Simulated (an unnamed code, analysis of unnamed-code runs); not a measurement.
# Charge state 0 of V_F in ScOF (P2_1/c), part 2 of 2

How does the lattice of ScOF (P2_1/c) respond to V_F at charge 0, and which states lie at the filling edge? The model is a cell of 48 host atoms with 1 F taken out.

unnamed code; plane-wave PAW DFT, r2SCAN; relaxation and single points of a defect supercell.

So far: Set-up; Relaxing the atoms, r2SCAN.

### Step 3. Single point on the relaxed structure

Level of this step: plane-wave PAW DFT, r2SCAN; single point of a neutral defect supercell on the structure relaxed with r2SCAN (unnamed code).

This run also reports how far each state near the gap is spread, and the spin density at the nuclei.

The input, q0_M1.point/input.yaml:

```yaml
crystal:
  checkpoint: "../q0_M1.relax_smeared.run"
  host: checkpoint
basis:
  ecutwfc: 500
  xc_grid: 2
hamiltonian:
  xc: r2scan
kpoints:
  mp_grid: { grid: [1, 1, 1] }
magnetization:
  spin_polarized: true
  initial_magnetization: 1
  spin_locking: { lock_magnetization: hard }
scf:
  occupations: { method: fermi_dirac, width: 0.01 }
  max_iter: 80
output:
  forces: true
  eigenvalues: true
  charged_corrections:
    epsilon: [[3.33, 0.0, -0.09], [0.0, 4.06, 0.0], [-0.09, 0.0, 3.96]]
    static_epsilon: [[9.23, 0.0, -0.78], [0.0, 15.47, 0.0], [-0.78, 0.0, 14.34]]
    defect_position: [0.493348, 0.800899, 0.634863]
  eigenstates: { localisation: true }
  populations: true
  efg: {}
  band_densities: [{ bands: [v1, v1] }, { bands: [c1, c1] }]
  write_density: true
  write_potential: true
  volumetric_format: npy
checkpoint:
  read: "../q0_M1.relax_smeared.run"
  write: "../q0_M1.point.run"
  compress: false
  write_wavefunctions: false
  write_every: 100000
```

Run with:

```bash
dft run input.yaml --threads 4 --pin off --max-ram 7536MiB --backend cpu --events-out ev --progress --plain --runs-dir out
```

Numbers of over 12 decimals in the logs are rounded to 6 here.

The log of the run:

```text
[...]
crystal.checkpoint: the structure is that of <dir>, a `relax` run, at its step 6: its result, under r2scan at a charge of 0 e; 47 atoms read, 0 with a starting moment; crystal.structure_sha256 for this input is
[...]
Crystal: 47 atoms, lattice volume = 548.882 Å³
Basis set: ecut = 500 eV, 13947 PW (Γ), exchange–correlation on 144×128×144 points (8 copies of the dense FFT grid, shifted against one another)
Bands: 236, of which v1, the nominal top of the filled ones, is band 189 counted from 1 (188 counted from 0)
Symmetry: 1 space group operations
[...]
k-points: 1
[...]
Stability of the state it starts from, as read at its close in the collinear treatment: not read, because the mixer in use, unlike msr1, does not test its closes by its own steps (another_mixer); its run was given moments
Starting moments: Σ|m| = 1 μB on 47 of 47 sites; this step starts from the density that it was given
[...]
SCF iter   1: F=—  HF=-55597.254970 eV  |F-HF|=—  |Δ(HF+E_count)|=         —  Δρ=1.01e-6 (↑1.01e-6 ↓8.99e-7)  dr2=3.16e-8  dr2_τ=2.23e-10  dr2_m=9.03e-11  M=1.000 μB ∫|m|=1.039 μB  β_m=1.20  ethr=2.65e-11  ⟨swp⟩=5.0  Hψ=1214  notcnv=0
[...]
SCF iter   2: F=-55597.254970 eV  HF=-55597.254970 eV  |F-HF|=7.68e-9  |Δ(HF+E_count)|=   3.45e-9  Δρ=6.69e-7 (↑6.50e-7 ↓6.69e-7)  dr2=1.55e-8  dr2_τ=9.74e-11  dr2_m=3.50e-12  M=1.000 μB ∫|m|=1.039 μB  ethr=8.39e-12  ⟨swp⟩=8.5  Hψ=2055  notcnv=0
SCF 1 converged in 2 iterations: F = -55597.254970 eV  dr2 = 1.55e-8
[...]
this state was not tested for a lower state beside it, because the mixer in use, unlike msr1, does not test its closes by its own steps (another_mixer; see scf.mixing.algorithm and scf.lower_state_search)
SCF converged after 2 iterations
Magnetization: 1.0000 μB (189.0000 up, 188.0000 down)
Absolute magnetization: 1.0413 μB (∫|ρ↑−ρ↓|, with the PAW one-centre terms)
[...]
Per-site moments (μB) at R_I (Å): [(0.063509, 0.851713), (0.00205501, 0.850089), (0.000566725, 0.851640), [... 44 left out ...]
Free energy (F): -55597.254970 eV
[...]
Internal energy: -55597.254970 eV  (E = F + TS)
E sigma→0 (E₀):  -55597.254970 eV
Fermi energy:    11.098005 (↑ 11.268189, ↓ 9.346507) eV
[...]
--- Forces (eV/Å), atoms counted from 1 ---
  atom   1  Sc     0.00093253    -0.00061370    -0.00007610
  atom   2  Sc    -0.00016596    -0.00007110    -0.00154788
  [... 8 atoms left out ...]
  atom  11  Sc    -0.00039976     0.00071399    -0.00068197
  [... 2 atoms left out ...]
  atom  14  Sc     0.00173600    -0.00073749     0.00053106
  [... 6 atoms left out ...]
  atom  21  O      0.00180075    -0.00010865     0.00060047
  [... 5 atoms left out ...]
  atom  27  O     -0.00048591     0.00110562     0.00056314
  [... 9 atoms left out ...]
  atom  37  F      0.00024033    -0.00024621    -0.00018598
  [... 1 atom left out ...]
  atom  39  F      0.00047004    -0.00053192     0.00039917
  [... 3 atoms left out ...]
  atom  43  F     -0.00055718    -0.00038795     0.00033694
  [... 1 atom left out ...]
  atom  45  F      0.00014900     0.00005209     0.00042330
  atom  46  F      0.00009983    -0.00012130    -0.00070358
  [... 1 atom left out ...]
  max |Σ_I F_I| component: 3.27e-3 eV/Å
--- PAW observables at the nuclei: V_zz in 10²¹ V/m², potentials from the cell's mean, atoms counted from 1 ---
  atom   1  Sc V_zz =    -2.694799   η = 0.7048   by run symmetry: allowed
            electrostatic potential = -2368.009476 V   contact ρ = 48501.858261 e/Å³   contact ρ_s (e/Å³): all electrons +0.317763, valence +0.432429
  [... 18 lines on atoms farther from the defect left out ...]
  atom  11  Sc V_zz =    +3.505085   η = 0.3168   by run symmetry: allowed
[...]
atom  14  Sc V_zz =    +3.550967   η = 0.4193   by run symmetry: allowed
[...]
atom  21  O  V_zz =    -1.106627   η = 0.8035   by run symmetry: allowed
[...]
atom  27  O  V_zz =    +0.782907   η = 0.1452   by run symmetry: allowed
[...]
atom  37  F  V_zz =    +3.557883   η = 0.9381   by run symmetry: allowed
[...]
atom  39  F  V_zz =    -3.492834   η = 0.9561   by run symmetry: allowed
[...]
atom  43  F  V_zz =    -4.050682   η = 0.8207   by run symmetry: allowed
[...]
atom  45  F  V_zz =    -3.725588   η = 0.8176   by run symmetry: allowed
[...]
atom  46  F  V_zz =    -3.430872   η = 0.9200   by run symmetry: allowed
[...]
--- Band table (eV) ---
[...]
--- Löwdin populations: 47 sites ---
  site symbol       q [e]    m [muB]
     0     Sc      9.7895     0.2142
     1     Sc      9.6767     0.0041
  [... 8 atoms left out ...]
    10     Sc      9.8276     0.3166
  [... 2 atoms left out ...]
    13     Sc      9.8062     0.2489
  [... 6 atoms left out ...]
    20      O      6.7410     0.0028
  [... 5 atoms left out ...]
    26      O      6.7421     0.0002
  [... 9 atoms left out ...]
    36      F      7.5208     0.0055
  [... 1 atom left out ...]
    38      F      7.5201     0.0033
  [... 3 atoms left out ...]
    42      F      7.5129     0.0046
  [... 1 atom left out ...]
    44      F      7.5196     0.0053
    45      F      7.5190     0.0066
  [... 1 atom left out ...]
  spilling = 0.002953 (of n_electrons = 377.000000)
--- Band densities, each state counted as filled ---
  window                                       electrons  max residual (eV)  cut levels
  bands: [v1, v1]                    1.000000 + 1.000000             9.5e-5           0
  bands: [c1, c1]                    1.000000 + 1.000000             3.1e-5           0
```

The job ended after 14 s (4 threads of Intel Xeon Platinum 8488C (Sapphire Rapids), shared host; peak memory 1.5 GiB; 52 s of CPU time).

States next to the filling edge at the first k-point, on the run's own zero (eigenstates.tsv). The participation number counts the atoms that a state is spread over, of 47; bands count from 0.

```csv
spin,band,energy (eV),occupation,participation,largest share on,share
down,182,6.766,1.00,19.1,O29,0.08
down,183,6.781,1.00,20.6,O24,0.07
down,184,6.849,1.00,14.7,O27,0.10
down,185,6.859,1.00,14.8,O21,0.10
down,186,6.926,1.00,16.6,O31,0.09
down,187,6.932,1.00,16.8,O23,0.10
down,188,11.757,0.00,9.4,Sc11,0.20
down,189,12.129,0.00,16.2,Sc5,0.11
down,190,12.149,0.00,18.3,Sc13,0.10
down,191,12.184,0.00,20.6,Sc10,0.09
down,192,12.347,0.00,23.3,Sc7,0.08
up,183,6.774,1.00,20.4,O28,0.07
up,184,6.842,1.00,14.7,O19,0.09
up,185,6.854,1.00,14.7,O30,0.10
up,186,6.921,1.00,16.5,O31,0.09
up,187,6.928,1.00,16.6,O23,0.10
up,188,10.439,1.00,7.1,Sc11,0.26
up,189,12.100,0.00,20.2,Sc14,0.11
up,190,12.110,0.00,22.1,Sc4,0.07
up,191,12.162,0.00,20.2,Sc2,0.09
up,192,12.307,0.00,21.6,Sc11,0.09
up,193,12.358,0.00,16.0,Sc14,0.13
```

Under r2SCAN at the zone centre alone, the highest filled state is spin up, spread over 7 of 47 atoms, and the lowest empty one, 1.32 eV above it, is spin down, spread over 9 of 47 atoms.

Löwdin populations of the atoms near the centre, and their excess over far atoms of the same element, which can also hold differences between inequivalent host sites (the log counts sites from 0):

| atom | distance from the centre (Å) | electrons | excess |
| --- | --- | --- | --- |
| Sc11 | 2.13 | 9.828 | 0.150 |
| Sc14 | 2.22 | 9.806 | 0.129 |
| Sc1 | 2.29 | 9.790 | 0.112 |
| O21 | 2.47 | 6.741 | 0.001 |
| F43 | 2.54 | 7.513 | -0.008 |
| F46 | 2.70 | 7.519 | -0.002 |
| F39 | 2.75 | 7.520 | -0.001 |
| F45 | 2.75 | 7.520 | -0.001 |

The largest moments in the atoms' spheres: Sc11 0.09, Sc14 0.07, Sc1 0.06, F46 0.01, O21 0.01, F43 0.01 μB.

Contact couplings A = (2/3) μ0 ge μB gN μN ρs / (2S h), for each element's most abundant magnetic isotope:

| atom | isotope | distance from the centre (Å) | contact spin density (e/Å³) | A (MHz) |
| --- | --- | --- | --- | --- |
| Sc11 | 45Sc | 2.13 | 0.901 | 145.2 |
| F46 | 19F | 2.70 | 0.179 | 111.7 |
| F45 | 19F | 2.75 | 0.171 | 106.7 |
| Sc14 | 45Sc | 2.22 | 0.554 | 89.3 |
| F43 | 19F | 2.54 | 0.139 | 86.9 |
| F39 | 19F | 2.75 | 0.127 | 79.3 |
| F37 | 19F | 2.79 | 0.119 | 74.2 |
| Sc1 | 45Sc | 2.29 | 0.318 | 51.2 |
| F33 | 19F | 5.14 | 0.0560 | 34.9 |
| Sc5 | 45Sc | 4.11 | 0.110 | 17.8 |

Spin density in the ab plane at fractional z = 0.635, through the centre, with atoms of Sc and O and F within 0.45 Å of it.

Values in e/Å³, 13 rows by 16 columns, each cell a mean:
```
0.000 0.000 0.000 0.000 0.000 0.002 0.006 0.015 0.023 0.018 0.007 0.002 0.001 0.001 0.000 0.000
0.000 0.000 0.000 0.000 0.001 0.006 0.021 0.046 0.057 0.039 0.017 0.005 0.001 0.000 0.000 0.000
0.000 0.001 0.001 0.001 0.003 0.012 0.039 0.071 0.070 0.040 0.015 0.004 0.000 0.002 0.001 0.000
0.001 0.001 0.001 0.000 0.002 0.013 0.045 0.071 0.055 0.023 0.006 0.001 0.000 0.001 0.000 0.001
0.000 0.000 0.000 0.001 0.000 0.009 0.040 0.057 0.024 0.005 0.000 0.000 0.000 0.000 0.000 0.000
0.000 0.000 0.000 0.000 0.000 0.002 0.021 0.015 0.002 0.002 0.006 0.000 0.000 0.000 0.000 0.000
0.000 0.000 0.000 0.000 0.001 0.009 0.026 0.006 0.001 0.000 0.003 0.000 0.000 0.000 0.000 0.000
0.000 0.000 0.000 0.000 0.000 0.000 0.002 0.000 0.000 0.001 0.002 0.000 0.000 0.000 0.000 0.000
0.000 0.000 0.000 0.000 0.000 0.002 0.004 0.000 0.000 0.001 0.001 0.000 0.000 0.000 0.000 0.000
0.000 0.000 0.000 0.000 0.000 0.003 0.003 0.000 0.000 0.001 0.000 0.000 0.000 0.000 0.000 0.000
0.000 0.000 0.000 0.000 0.000 0.000 0.000 0.000 0.001 0.002 0.000 0.000 0.000 0.000 0.000 0.000
0.000 0.000 0.000 0.000 0.000 0.000 0.000 0.000 0.001 0.001 0.001 0.004 0.000 0.000 0.000 0.000
0.000 0.000 0.000 0.000 0.000 0.000 0.001 0.002 0.004 0.003 0.000 0.001 0.000 0.000 0.000 0.000
```
Columns run along a (9.5 Å), rows up along b (8.4 Å). Atoms in or near the plane, at fractional coordinates: Sc at (0.38, 0.49), Sc at (0.88, 0.99), Sc at (0.09, 0.76), Sc at (0.59, 0.26), O at (0.38, 0.28), O at (0.88, 0.78), O at (0.13, 0.03), O at (0.63, 0.53), F at (0.99, 0.30).

Electrostatic potential energy in the ab plane at fractional z = 0.635, through the centre, with atoms of Sc and O and F within 0.45 Å of it. With pseudopotentials it is smooth inside the atoms' cores, unlike the true potential.

Ten even steps from '_' (-44 eV) to '@' (14 eV), each cell a mean:
```
%%##==--**@@@@@@@@@@@@@@@@@@@@@@@@@@@@@@@@%%**--::==**
@@@@%%%%%%@@@@@@@@@@@@@@@@@@@@@@@@@@@@@@@@%%##****##%%
@@%%%%####%%@@@@@@@@@@@@@@@@@@@@@@@@@@@@@@@@%%%%%%%%@@
%%**====++##%%@@@@@@@@@@@@@@@@@@@@@@@@@@@@@@%%**++##@@
**--____--**%%@@@@@@@@@@@@@@@@@@@@@@@@@@@@@@++....++%%
==______--##@@@@@@@@@@@@@@@@@@@@@@@@@@@@@@%%--__..**%%
==____..++%%@@@@@@@@@@@@@@@@@@@@@@@@@@@@@@%%==--++%%##
++----++##@@@@@@@@@@@@@@%%@@@@@@@@@@@@@@@@@@%%%%@@@@%%
######%%%%####@@@@@@%%####%%@@@@@@@@@@@@@@@@@@@@@@@@%%
@@@@@@@@%%++++%%@@##++====**%%@@##++**@@@@@@@@@@@@@@@@
@@@@@@@@%%##%%@@%%++::__::**%%##::..==%%@@@@@@@@@@@@@@
@@@@@@@@@@@@@@@@##==____::**%%==..__==@@@@@@@@@@@@@@@@
@@@@@@@@@@@@@@%%##==::::++##%%++--==%%@@@@@@@@@@@@@@@@
@@@@@@@@@@@@@@%%##**++**##@@@@%%##%%@@@@@@@@@@@@@@@@@@
##%%@@@@@@@@@@@@%%%%%%%%@@@@@@%%####%%%%@@@@@@@@@@@@%%
::==@@@@@@@@@@@@@@##++**%%@@##++====**%%@@@@@@@@@@##--
..==@@@@@@@@@@@@%%--..--##%%++..__..++%%@@@@@@@@@@==..
--##@@@@@@@@@@@@**..__--####::______++%%@@@@@@@@@@==::
%%@@@@@@@@@@@@@@**----##%%**..____--##%%@@@@@@@@@@##**
@@@@@@@@@@@@@@@@@@%%%%@@%%##==--==**%%@@@@@@@@@@@@%%%%
%%@@@@@@@@@@@@@@@@@@@@@@@@%%######%%%%**%%@@@@%%######
##@@%%**++%%@@@@@@@@@@@@@@@@%%@@@@@@**++##@@%%**====++
##%%==..::**@@@@@@@@@@@@@@@@@@@@@@@@####%%%%##==..__--
####::__::##@@@@@@@@@@@@@@@@@@@@@@@@@@@@@@%%**::____==
```
Columns run along a (9.5 Å; values clipped at the 3rd and 97th percentile), rows up along b (8.4 Å). Atoms in or near the plane, at fractional coordinates: Sc at (0.38, 0.49), Sc at (0.88, 0.99), Sc at (0.09, 0.76), Sc at (0.59, 0.26), O at (0.38, 0.28), O at (0.88, 0.78), O at (0.13, 0.03), O at (0.63, 0.53), F at (0.99, 0.30).

Valence density in the ab plane at fractional z = 0.635, through the centre, with atoms of Sc and O and F within 0.45 Å of it. It is the smooth field of the valence electrons, not physical close to the nuclei.

Ten steps, logarithmic in the rise over the least value, from '0' (0 e/Å³) to '9' (10 e/Å³), each cell a mean:
```
357763100000000001110147764
245532100000000000000134532
223431000000000000000124432
246652100000000000000246653
478873100000010000001368864
689873100000110000002479864
688852111000110000012477643
466533331001110011112344322
233245542112321123322222111
111256642246642356542110000
001246532578753588742000000
000233212688744788741000000
000111113677534677521000000
221000002454323454210000001
553100001344322333210000024
974100013566423566410000258
973100024787535888520001379
852000136897547998510001479
521000136775347887311101356
210111124543236664333211223
112333222221113323555311233
224665311100011123665323565
347886310000000024554236886
358985210000000012332147886
```
Columns run along a (9.5 Å), rows up along b (8.4 Å). Atoms in or near the plane, at fractional coordinates: Sc at (0.38, 0.49), Sc at (0.88, 0.99), Sc at (0.09, 0.76), Sc at (0.59, 0.26), O at (0.38, 0.28), O at (0.88, 0.78), O at (0.13, 0.03), O at (0.63, 0.53), F at (0.99, 0.30).

From the caveats of place-levels on the r2SCAN run of this state at the zone centre alone, each cut to its opening words:

- charge 0 (1 μB): its only k-point is the zone centre, where a defect's energies can be off by tenths of an eV or more
- charge 0 (1 μB): flagged: stability check not made

### Step 4. Outcome

| Property | Result |
| --- | --- |
| charge | 0 |
| total moment | 1.00 μB, locked in the input |
| energy gained in the first finished relaxation of this state as set up | 1.87 eV, from the randomly displaced start |
| largest displacement from the ideal sites | 0.09 Å |
| atoms nearest to the centre | Sc 2.13, Sc 2.22, Sc 2.29, O 2.47, F 2.54, F 2.70, F 2.75, F 2.75 Å |
| highest filled state at the first k-point | spin up, spread over 7 of 47 atoms |
| lowest empty state at the first k-point | 1.32 eV above it, spin down, spread over 9 of 47 atoms |
| largest contact hyperfine coupling | 145 MHz (45Sc, Sc11) |

At charge 0 the cell relaxes by 1.87 eV from its start (a figure that depends in part on that start) in its first finished relaxation; after the last one (r2SCAN) atoms stand up to 0.09 Å from the ideal sites; at the first k-point the highest filled state is spread over 7 of 47 atoms and the lowest empty one lies 1.32 eV above it. place-levels (r2SCAN) holds charge 0 at 1 μB. The energy fell by 1.869 eV from the randomly displaced start; against the sites as typed, O21 ends farthest off, by 0.09 Å, once the mean shift is taken out. What this leaves open: sampling at the zone centre alone can move energies of charged and open-shell states by tenths of an eV or more in cells of this size; the images are only 8.4 Å apart; r2SCAN makes the gap too small and tends to spread out bound carriers.

[Logs are printed without paths, hosts, clocks, repeated set-up lines and the standing remarks that a program may print on its own settings, such as how far it seeks lower states.]

[Hosts, paths, dates, database ids (printed as entryN), source tags and the programs' standing remarks are cut or masked in the printed files.]

[A defect's name tells the site on which it was built; relaxed atoms can leave that site.]

[For some hosts the program warned that the k-mesh of the response run may be too coarse for force constants and the static dielectric constant; such warnings are not shown here.]
